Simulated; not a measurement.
# GaN (F-43m): in-plane stress against strain, fitted and tested on a withheld row

System: GaN (F-43m), 1 N and 1 Ga in the cell. From the study “GaN (F-43m) under biaxial strain in the (111) plane”.

Method: DFT LDA, scalar-relativistic, plane waves, PAW; PAW set soft_1. Settings shared by all rows: cutoff 420 eV. The PAW files were made for PBE; the program adapts parts of them to the functional of the run, but their partial waves stay those of PBE, an approximation that was not tested in this session. Only the zone centre was solved, so an instability at another wavevector cannot show here.

Stress is positive in compression; energies are extrapolated to zero smearing, and E0 is that at rest; the axis is the normal of the plane; the edges not held and the atoms are relaxed in each cell.

Results; the value marked ? is withheld:

```
strain (%)  in-plane stress (GPa)
        -4                  21.39
        -3                  15.56
        -2                  10.05
        -1                   4.86
         0                   0.00
         1                  -4.52
         2                  -8.70
         3                 -12.55
         4                      ?
```

**Question.** Choose a law, fit it, and give the withheld in-plane stress (strain = 4 %).

**Law.** Hooke's law makes the stress proportional to the strain at first, and higher-order elasticity bends the line, so a cubic is fitted; stress is positive in compression. In symbols, σ = c0 + c1 x + c2 x² + c3 x³, x in %, with in-plane stress in GPa.

**Fit.** Least squares on 8 rows gives c0 = 0.0037879, c1 = -4.691, c2 = 0.16687 and c3 = 7.3232e-4.

```
strain (%)  computed      fit  computed − fit
        -4     21.39   21.391          -0.001
        -3     15.56   15.559           0.001
        -2     10.05   10.047           0.003
        -1      4.86    4.861          -0.001
         0      0.00    0.004          -0.004
         1     -4.52   -4.520           0.000
         2     -8.70   -8.705           0.005
         3    -12.55  -12.548          -0.002
```

The slope at zero strain gives a biaxial modulus of −100 c1 = 469 GPa in the (111) plane.

**Prediction.** At strain = 4 % the law predicts -16.043 GPa. The computed value is -16.06 GPa, 0.017 below the prediction (0.1 % of it). The row lies beyond the fitted rows, so this is an extrapolation. The miss is 6.4 times the rms residual of the fit, 0.003.

Measured cost of this study's runs, whether or not they are used above (LDA, GaN, 2 atoms, cutoff 420 eV), all on 4 threads of Intel Xeon at 2.70GHz, shared host:

| run | k-mesh | runs | wall time |
| --- | --- | --- | --- |
| cell relaxation | 10×10×10 | 1 | 7.2 s |
| cell relaxation | 12×12×12 | 9 | 2.4 to 16 s each |
| DFPT phonons | 12×12×12 | 9 | 28 to 41 s each |

[Logs are printed without paths, hosts, clocks, repeated set-up lines and the standing remarks that a program may print on its own settings, such as how far it seeks lower states.]

[Hosts, paths, dates, database ids (printed as entryN), source tags and the programs' standing remarks are cut or masked in the printed files.]
